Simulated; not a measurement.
# A hole started on a pair of F atoms pulled together in BaF2 (Fm-3m)

Question: is an added hole in BaF2 (Fm-3m) a free carrier or a small polaron? The trial puts it on a pair of F atoms pulled together. The model is a cell of 135 host atoms; several levels of theory are compared, with their cost.

Main program and level: unnamed code; plane-wave PAW DFT, HSE06; relaxation of all atoms of a supercell at fixed charge in a uniform background.

In doubt: the hybrid run may have settled on a false gap or state (step 2), so the values of those runs are not to be relied on.

## (1) The structure

The cell holds 135 atoms: 45 Ba and 90 F. Its edges and angles: a = 13.247 Å, b = 13.247 Å, c = 22.078 Å, α = 60.0°, β = 60.0°, γ = 60.0°. It derives from BaF2 (space group Fm-3m). Nearest the centre at fractional (0.333, 0.333, 0.500): F9 at 1.01 Å, F68 at 1.01 Å, Ba70 at 2.21 Å, Ba67 at 2.21 Å, F54 at 3.49 Å, F24 at 3.49 Å, F51 at 3.49 Å, F21 at 3.49 Å. The cell carries charge +1.

Known beforehand: the electronic dielectric constant, 2.37, and the static one, 10.09, computed on the host (DFPT, PBEsol).

The cell's shortest repeat is 13.2 Å.

The centre named in tables marks the trial (a pair of F atoms pulled together), and distances without another origin count from it. The distances above are those of the displaced start.

## (2) Relaxation with the hole, HSE06

A share of exact exchange removes much of the self-interaction that would spread the carrier over the cell. The share of exact exchange was chosen, not fitted; 1/ε∞ of the host is 0.42. A carrier doesn't trap itself from the perfect lattice, where equivalent sites compete, so the atoms around the trial site start displaced and the spin starts there. The total moment is locked to that of one carrier.

File qp1_M1_trap.hrelax_smeared/input.yaml:

```yaml
crystal:
  lattice:
    - [0.0, 9.36711239, 9.36711239]
    - [9.36711239, 0.0, 9.36711239]
    - [15.61185398, 15.61185398, 0.0]
  atoms:
    - { symbol: Ba, position: [0.0, 0.0, 0.0] }
    - { symbol: F, position: [0.083333, 0.083333, 0.05] }
[... 3 atom lines left out ...]
    - { symbol: F, position: [0.25, 0.25, 0.35] }
[... 2 atom lines left out ...]
    - { symbol: F, position: [0.279678, 0.279678, 0.532193], spin: 0.5 }
[... 1 atom line left out ...]
    - { symbol: F, position: [0.083333, 0.083333, 0.65] }
    - { symbol: F, position: [0.25, 0.25, 0.75] }
[... 8 atom lines left out ...]
    - { symbol: F, position: [0.25, 0.583333, 0.35] }
    - { symbol: Ba, position: [0.0, 0.333333, 0.4] }
    - { symbol: F, position: [0.083333, 0.416667, 0.45] }
    - { symbol: F, position: [0.25, 0.583333, 0.55] }
    - { symbol: Ba, position: [0.0, 0.333333, 0.6] }
    - { symbol: F, position: [0.083333, 0.416667, 0.65] }
[... 1 atom line left out ...]
    - { symbol: Ba, position: [0.0, 0.333333, 0.8] }
[... 8 atom lines left out ...]
    - { symbol: Ba, position: [0.0, 0.666667, 0.4] }
    - { symbol: F, position: [0.083333, 0.75, 0.45] }
    - { symbol: F, position: [0.25, 0.916667, 0.55] }
    - { symbol: Ba, position: [0.0, 0.666667, 0.6] }
[... 1 atom line left out ...]
    - { symbol: F, position: [0.25, 0.916667, 0.75] }
[... 8 atom lines left out ...]
    - { symbol: F, position: [0.583333, 0.25, 0.35] }
    - { symbol: Ba, position: [0.333333, 0.0, 0.4] }
    - { symbol: F, position: [0.416667, 0.083333, 0.45] }
    - { symbol: F, position: [0.583333, 0.25, 0.55] }
    - { symbol: Ba, position: [0.333333, 0.0, 0.6] }
    - { symbol: F, position: [0.416667, 0.083333, 0.65] }
[... 1 atom line left out ...]
    - { symbol: Ba, position: [0.333333, 0.0, 0.8] }
[... 6 atom lines left out ...]
    - { symbol: F, position: [0.416667, 0.416667, 0.25] }
    - { symbol: F, position: [0.583333, 0.583333, 0.35] }
    - { symbol: Ba, position: [0.333333, 0.333333, 0.4] }
    - { symbol: F, position: [0.386988, 0.386988, 0.467807], spin: 0.5 }
[... 1 atom line left out ...]
    - { symbol: Ba, position: [0.333333, 0.333333, 0.6] }
    - { symbol: F, position: [0.416667, 0.416667, 0.65] }
[... 7 atom lines left out ...]
    - { symbol: Ba, position: [0.333333, 0.666667, 0.2] }
    - { symbol: F, position: [0.416667, 0.75, 0.25] }
[... 1 atom line left out ...]
    - { symbol: Ba, position: [0.333333, 0.666667, 0.4] }
    - { symbol: F, position: [0.416667, 0.75, 0.45] }
    - { symbol: F, position: [0.583333, 0.916667, 0.55] }
[... 12 atom lines left out ...]
    - { symbol: Ba, position: [0.666667, 0.0, 0.4] }
    - { symbol: F, position: [0.75, 0.083333, 0.45] }
    - { symbol: F, position: [0.916667, 0.25, 0.55] }
    - { symbol: Ba, position: [0.666667, 0.0, 0.6] }
[... 1 atom line left out ...]
    - { symbol: F, position: [0.916667, 0.25, 0.75] }
[... 6 atom lines left out ...]
    - { symbol: Ba, position: [0.666667, 0.333333, 0.2] }
    - { symbol: F, position: [0.75, 0.416667, 0.25] }
[... 1 atom line left out ...]
    - { symbol: Ba, position: [0.666667, 0.333333, 0.4] }
    - { symbol: F, position: [0.75, 0.416667, 0.45] }
    - { symbol: F, position: [0.916667, 0.583333, 0.55] }
    - { symbol: Ba, position: [0.666667, 0.333333, 0.6] }
[... 19 atom lines left out ...]
    - { symbol: F, position: [0.916667, 0.916667, 0.95] }
  host:
    repeats: [3, 3, 5]
    atoms:
      - { symbol: Ba, position: [0.0, 0.0, 0.0] }
      - { symbol: F, position: [0.25, 0.25, 0.25] }
      - { symbol: F, position: [0.75, 0.75, 0.75] }
total_charge: 1
basis:
  ecutwfc: 420
  xc_grid: 2
hamiltonian:
  xc: hse06
kpoints:
  mp_grid: { grid: [1, 1, 1] }
magnetization:
  spin_polarized: true
  initial_magnetization: 1
  spin_locking: { lock_magnetization: hard }
scf:
  occupations: { method: fermi_dirac, width: 0.01 }
  max_iter: 60
output:
  forces: true
  charged_corrections:
    epsilon: 2.37
    static_epsilon: 10.09
    defect_position: [0.333333, 0.333333, 0.5]
relax:
  f_tol: 0.03
  max_steps: 45
  random_displacement: { amplitude: 0.02, seed: 6075 }
checkpoint:
  write: "../qp1_M1_trap.hrelax_smeared.run"
  compress: false
  write_wavefunctions: true
  write_every: 100000
```

Command:

```
dft run input.yaml --threads 32 --pin off --max-ram 131891MiB --backend cuda --events-out ev --progress --plain --runs-dir out
```

Numbers of over 12 decimals in the logs are rounded to 6 here.

The log of the run:

```text
[... repeated set-up lines and file paths are left out, and long positions are rounded to six places ...]
Engine: dft, aarch64-unknown-linux-gnu
Pseudopotentials: kind: paw
Pseudopotential: Ba, paw, valence charge 10, recommended cutoff 420 eV (normal), Ba.paw
Pseudopotential: F, paw, valence charge 7, recommended cutoff 420 eV (normal), F.paw
Functional definition: HSE06
  parameter a = 0.25
  parameter omega = 0.11/bohr
  exchange = pbe_x - a*pbe_x_sr(omega) + a*exact_x_sr(omega)
  correlation = pbe_c
[...]
Crystal: 135 atoms, lattice volume = 2739.655 Å³
Basis set: ecut = 420 eV, 53521 PW (Γ), exchange–correlation on 180×180×300 points (8 copies of the dense FFT grid, shifted against one another)
Bands: 675, of which v1, the nominal top of the filled ones, is band 540 counted from 1 (539 counted from 0)
Symmetry: 1 space group operations
k-points: 1
Non-local potential: Ba, projectors of the file, l = 0: 3, l = 1: 2, l = 2: 2, l = 3: 2
Non-local potential: F, projectors of the file, l = 0: 2, l = 1: 2, l = 2: 1
PAW form: soft (Blöchl's): semilocal exchange-correlation on the pseudo side does not see the compensation charge
PAW frozen core: Ba, regenerated for the run's functional, and the local potential with it (the file was generated under x = pbe(κ = 0.804, μ = 0.219515), c = pbe(β = 0.066725))
PAW frozen core: F, regenerated for the run's functional, and the local potential with it (the file was generated under x = pbe(κ = 0.804, μ = 0.219515), c = pbe(β = 0.066725))
PAW one-centre angular grid: Ba, 194 points (default); XC on 64 Gauss nodes
PAW one-centre angular grid: F, 110 points (default); XC on 64 Gauss nodes
Initial density: superposition of atomic densities (chi_scale 0.1, normalization cell, long waves kept (reshape's long-wave potential 0.07 eV rms))
Starting moments: Σ|m| = 1 μB on 2 of 135 sites
Initial wavefunctions: pseudopotential atomic-orbital guess
[...]
Functional: x = pbe(κ = 0.804, μ = 0.219515), c = pbe(β = 0.066725), warm-up for x = pbe(κ = 0.804, μ = 0.219515) + 0.25 (exact − pbe) at short range (hse, ω = 0.207870 Å⁻¹), c = pbe(β = 0.066725); [...]
iter 1 solved again at ethr=3.99e-2 eV; its pass at ethr=1.00e-1 eV (dr2=4.31e2 eV) is discarded
SCF iter   1: F=—  HF=-340881.606700 eV  |Δ(HF+E_count)|=         —  Δρ=6.79e-2 (↑6.74e-2 ↓6.79e-2)  dr2=4.41e2  dr2_m=3.11e-1  M=1.000 μB ∫|m|=1.223 μB  Hψ=7930
preconditioner: auto → none  [insulator: Δε(μ)=1.071 eV  Ē_g=13.636 eV  σ=0.010 eV  W_gap=1.00  n_scr=582 (ndim 8)  ℏωp=22.3 eV  f_vac=0.000  D(μ)=0.00/eV (n_scr^D=0)]
iter 2 solved again at ethr=3.56e-3 eV; its pass at ethr=3.99e-2 eV (dr2=3.84e1 eV) is discarded
SCF iter   2: F=—  HF=-340766.505528 eV  |Δ(HF+E_count)|=    1.15e2  Δρ=1.78e-2 (↑1.36e-2 ↓1.78e-2)  dr2=3.72e1  dr2_m=7.03e-1  M=1.000 μB ∫|m|=1.215 μB  Hψ=8410
spin=Collinear: Kerker preconditioning applied to the charge; magnetization (m = ρ↑ − ρ↓) channel mixes plain (no charge-response kernel on spin).
[...]
SCF 1 converged in 51 iterations: F = -340759.895914 eV  dr2 = 3.39e-8
  greatest PAW one-centre occupation: 0.955 electrons in one spin orbital (limit 2), on the Ba atom at site 69 (counted from 0), in its partial waves of l = 0
the semilocal start has a gap of 0.026 eV: under exact exchange another state, often on complex orbitals, can lie lower than the one that it leads to. A single point with scf.lower_state_search: full and scf.eigensolver.gamma_real: false can look for it
[...]
Starting moments: Σ|m| = 1 μB on 2 of 135 sites; this step starts from the density that it was given
[...]
hybrid outer 1: dexx = +3.760e-1 eV, tail = 3.03e0 eV
[...]
hybrid outer 4: dexx = +2.553e-3 eV, tail = 4.95e-2 eV, Δε = 2.37e-1 eV (about 7.01e-1 eV left of the loop's levels), ΔF = 1.63e-1 eV/Å (tail 1.53e0)
[...]
SCF 8 converged in 13 iterations: F = -340963.390077 eV  dr2 = 1.68e-8
[...]
hybrid outer 9: dexx = +2.141e-5 eV, tail = 1.40e-4 eV, Δε = 1.34e-2 eV (about 2.56e-2 eV left of the loop's levels), ΔF = 8.58e-3 eV/Å (tail 8.13e-2)
[...]
SCF 13 converged in 9 iterations: F = -340963.390412 eV  dr2 = 5.89e-8
[...]
SCF 16 converged in 8 iterations: F = -340963.390422 eV  dr2 = 2.51e-8
[...]
hybrid outer 2: dexx = +1.134e-4 eV, tail = 2.70e-6 eV, Δε = 5.50e-2 eV (about 1.36e-3 eV left of the loop's levels), ΔF = 3.50e-1 eV/Å (tail 3.05e-2)
[...]
SCF 21 converged in 5 iterations: F = -340964.931338 eV  dr2 = 9.19e-8
[...]
hybrid outer 2: dexx = +5.174e-5 eV, tail = 5.20e-7 eV, Δε = 2.27e-3 eV (about 4.01e-5 eV left of the loop's levels), ΔF = 1.63e-1 eV/Å (tail 3.32e-2)
[...]
SCF 26 converged in 7 iterations: F = -340964.959739 eV  dr2 = 2.63e-8
[...]
hybrid outer 1: dexx = +4.654e-1 eV, tail = 9.44e-4 eV
[...]
relax step   6: F+E_penalty+E_count = -340964.97733838 eV  Δ(F+E_penalty+E_count) = -9.223e-3 eV  max|allowed force component| = 1.217e-1 eV/Å  Δτ_max = 0.0297 Å  (16 SCF iters, accepted)
[...]
hybrid outer 3: dexx = +8.392e-9 eV, tail = 3.03e-8 eV, Δε = 2.53e-5 eV (about 9.16e-6 eV left of the loop's levels), ΔF = 7.83e-3 eV/Å (tail 4.00e-3)
[...]
SCF 35 converged in 6 iterations: F = -340964.980442 eV  dr2 = 8.81e-10
[...]
hybrid outer 2: dexx = +4.078e-6 eV, tail = 3.66e-8 eV, Δε = 1.47e-3 eV (about 2.47e-5 eV left of the loop's levels), ΔF = 9.13e-2 eV/Å (tail 8.78e-3)
[...]
Frozen-core exchange: fock
SCF iter   1: F=—  HF=-340964.980442 eV  |Δ(HF+E_count)|=         —  Δρ=3.38e-7 (↑3.31e-7 ↓3.38e-7)  dr2=4.05e-9  dr2_m=8.18e-11  M=1.000 μB ∫|m|=1.143 μB  Hψ=7216  reapply=2
SCF iter   2: F=-340964.980442 eV  HF=-340964.980442 eV  |Δ(HF+E_count)|=    0.00e0  Δρ=2.33e-7 (↑2.27e-7 ↓2.33e-7)  dr2=1.82e-9  dr2_m=5.09e-11  M=1.000 μB ∫|m|=1.143 μB sched 1.00e-12)  Hψ=2446
SCF 36 converged in 2 iterations: F = -340964.980442 eV  dr2 = 1.82e-9
[...]
hybrid outer 3: dexx = +9.431e-10 eV, tail = 4.31e-9 eV, Δε = 1.02e-5 eV (about 4.09e-6 eV left of the loop's levels), ΔF = 2.28e-3 eV/Å (tail 1.24e-3)
[...]
relax step   8: F+E_penalty+E_count = -340964.98044231 eV  Δ(F+E_penalty+E_count) = -1.634e-3 eV  max|allowed force component| = 1.198e-2 eV/Å  Δτ_max = 0.0105 Å  (13 SCF iters, accepted)
hybrid SCF converged: 3 outer / 13 inner (+0 warm-up), last move |dexx| = 9.43e-10 eV, tail = 4.31e-9 eV
Magnetization: 1.0000 μB (540.0000 up, 539.0000 down)
Absolute magnetization: 1.1454 μB (∫|ρ↑−ρ↓|, with the PAW one-centre terms)
Spin contamination: 0.0067 ħ² per cell (⟨S²⟩ above its minimum at these occupations)
Per-site moments (μB) at R_I (Å): [(3.5700169750014825e-8, 1.112951), (4.15241921824203e-8, 1.112043), (1.3478932481020932e-7, 1.096169), [... 6 left out ...]
Free energy (F): -340964.980442 eV
Harris-Foulkes:  -340964.980442 eV  (|F-HF|=8.15e-10)
Internal energy: -340964.980442 eV  (E = F + TS)
E sigma→0 (E₀):  -340964.980442 eV
Fermi energy:    2.779169 (↑ 5.721202, ↓ 2.775733) eV
--- Per-component energies (eV) ---
  E_band       = -6819.991501
  E_kinetic    = 26405.862528
  E_local      = -70715.796007  (includes V_loc(G=0)·N_el)
  E_nonlocal   = 9014.465145
  E_hartree    = 26837.332077
  E_xc         = -11903.291598
  E_vxc        = -12301.938807  (∫ρ·V_xc dr)
  E_exx        = -3258.652932  (= α·E_x^exact, valence–valence)
  E_paw        = -253106.481776  (= ΣΔE_a)
  E_vpaw       = -6380.127668  (= ΣTr[D̂ρ^β])
  E_aug_tail   = 0.184710  (compensation charges beyond the density's cutoff)
  E_ewald      = -64229.214563
  E_core_change = -9.388033  (= ΣΔE_core)
  E_smearing   = -0.000000  (= −TS)
  E_closure    = 0.000007  (closes the sum)
  E_deformation_potential = 14.485183  (in the stress; not in F)
  Σ components = -340964.980442   (vs F -340964.980442, Δ=0.00e0)
--- Forces (eV/Å), atoms counted from 1 ---
  atom   1  Ba    -0.00188433    -0.00015594    -0.00166556
  atom   2  F      0.00002330     0.00021609     0.00105117
  [... 4 atoms left out ...]
  [... 129 more lines of this table ...]
  max |Σ_I F_I| component: 5.93e-5 eV/Å
--- Charged-cell corrections in eV (Makov–Payne, q = +1.000 e, ε = 10.090) ---
  F (periodic)     = -340964.980442  (uncorrected; the corrections below are reported, never added to it)
  E_corr1          = +0.138334  (monopole, q²α_M/2εL)
  F Makov-Payne    = -340964.842108  (F + E_corr1; no measured alignment; for a localised charge, not one spread in a band: unchecked)
  no potential alignment in this run, which stands beside a crystal: run the host's input off dft write-host-input, and read the two finished runs by dft place-levels (neither reads a slab, a wire or a sheet, whose cell leaves a vacuum)
--- Band table (eV) ---
  k-point 0 ↑: bands = ["-22.9627", "-22.6295", "-22.6025", "-22.5626", "-22.5598", "-22.5355", "-22.5069", "-22.4670", "-22.4431", [... rest cut ...]
  k-point 0 ↓: bands = ["-22.6922", "-22.5992", "-22.5616", "-22.5588", "-22.5536", "-22.5365", "-22.5049", "-22.4665", "-22.4434", [... rest cut ...]
  guard bands above this table: 62 of the run's 675 bands. The solve was not asked for them (output.publish_guard_bands: true or output.eigenvalues: true publishes all)
--- Relaxed structure (8 steps of the walk, 7 accepted, 0 SCFs on fresh bases) ---
  F+E_penalty+E_count = -340964.98044231 eV   max|allowed force component| = 1.198e-2 eV/Å
  atoms:
    - { symbol: Ba, position: [-0.000681, -0.000644, 0.000677] }
    - { symbol: F, position: [0.082773, 0.082805, 0.050405] }
    [... 4 atoms left out ...]
  [... 129 more lines of this table ...]
```

The job ended after 4.7 min (1 × NVIDIA GB200 with 32 threads of Arm Neoverse V2, shared host; peak memory 4.7 GiB).

Relaxation path:

| step | energy less that of the first step (eV) | largest force component (eV/Å) |
| --- | --- | --- |
| 1 | 0.0000 | 2.7448 |
| 2 | -1.3010 | 0.5835 |
| 3 | -1.5409 | 0.2640 |
| 4 | -1.5777 | 0.1496 |
| 5 | -1.5693 | 0.1133 |
| 6 | -1.5869 | 0.1217 |
| 7 | -1.5884 | 0.0390 |
| 8 | -1.5900 | 0.0120 |

Relaxation step 5 was tried and not accepted.

The atoms that moved most (Å, from the sites as typed, ahead of the random displacement, the mean shift of all atoms taken out):

| atom | dx | dy | dz | length |
| --- | --- | --- | --- | --- |
| Ba70 | 0.220 | 0.220 | -0.002 | 0.311 |
| Ba67 | -0.220 | -0.220 | 0.002 | 0.311 |
| F66 | 0.003 | 0.003 | -0.210 | 0.210 |
| F11 | -0.002 | -0.001 | 0.209 | 0.209 |
| F65 | -0.085 | -0.085 | 0.028 | 0.123 |
| F12 | 0.085 | 0.085 | -0.028 | 0.123 |
| F71 | 0.081 | 0.081 | 0.037 | 0.120 |
| F6 | -0.081 | -0.081 | -0.037 | 0.120 |

The moves above count from the input, in which the atoms at the trial site were already displaced.

Neighbours of the ideal centre at the end:

| atom | distance (Å) |
| --- | --- |
| F68 | 0.976 |
| F9 | 0.984 |
| Ba70 | 2.518 |
| Ba67 | 2.520 |
| F51 | 3.458 |
| F21 | 3.458 |
| F26 | 3.459 |
| F56 | 3.459 |
| F54 | 3.461 |
| F24 | 3.461 |
| F23 | 3.464 |
| F53 | 3.465 |

Largest moments: 0.48 μB on F9, 0.48 μB on F68 and 0.00 μB on Ba67. The sizes of the moments in the atoms' spheres add to about 1.0 μB, shared by 2.1 atoms in effect, 99 % of it within 3.2 Å of the largest: the carrier is localised at or next to the trial site.

## (3) The states that it is compared with

Its energy has a meaning only beside the cell without the carrier and the carrier left in the undistorted cell, under the same functional.

Times on 1 × NVIDIA GB200 with 32 threads of Arm Neoverse V2, shared host:

| charge | start | kind | largest moment on one atom (μB) | time |
| --- | --- | --- | --- | --- |
| 0 | ideal sites | relaxation | - | 16 s |
| +1 | ideal sites | single point, state in doubt | 0.01 | 37 s |

Distances from F9, which holds the largest moment, without and with the hole:

| atom | without (Å) | with (Å) | change (Å) |
| --- | --- | --- | --- |
| F68 | 3.12 | 1.96 | -1.16 |
| Ba70 | 2.70 | 2.70 | 0.00 |
| Ba67 | 2.70 | 2.70 | 0.00 |
| Ba55 | 2.70 | 3.14 | 0.44 |
| Ba25 | 2.70 | 3.14 | 0.44 |

The hole binds F9 and F68 into a pair, 3.12 Å apart without it and 1.96 Å with it.

[end of part 1 of 2]

[Logs are printed without paths, hosts, clocks, repeated set-up lines and the standing remarks that a program may print on its own settings, such as how far it seeks lower states.]

[Hosts, paths, dates, database ids (printed as entryN), source tags and the programs' standing remarks are cut or masked in the printed files.]

[For some hosts the program warned that the k-mesh of the response run may be too coarse for force constants and the static dielectric constant; such warnings are not shown here.]
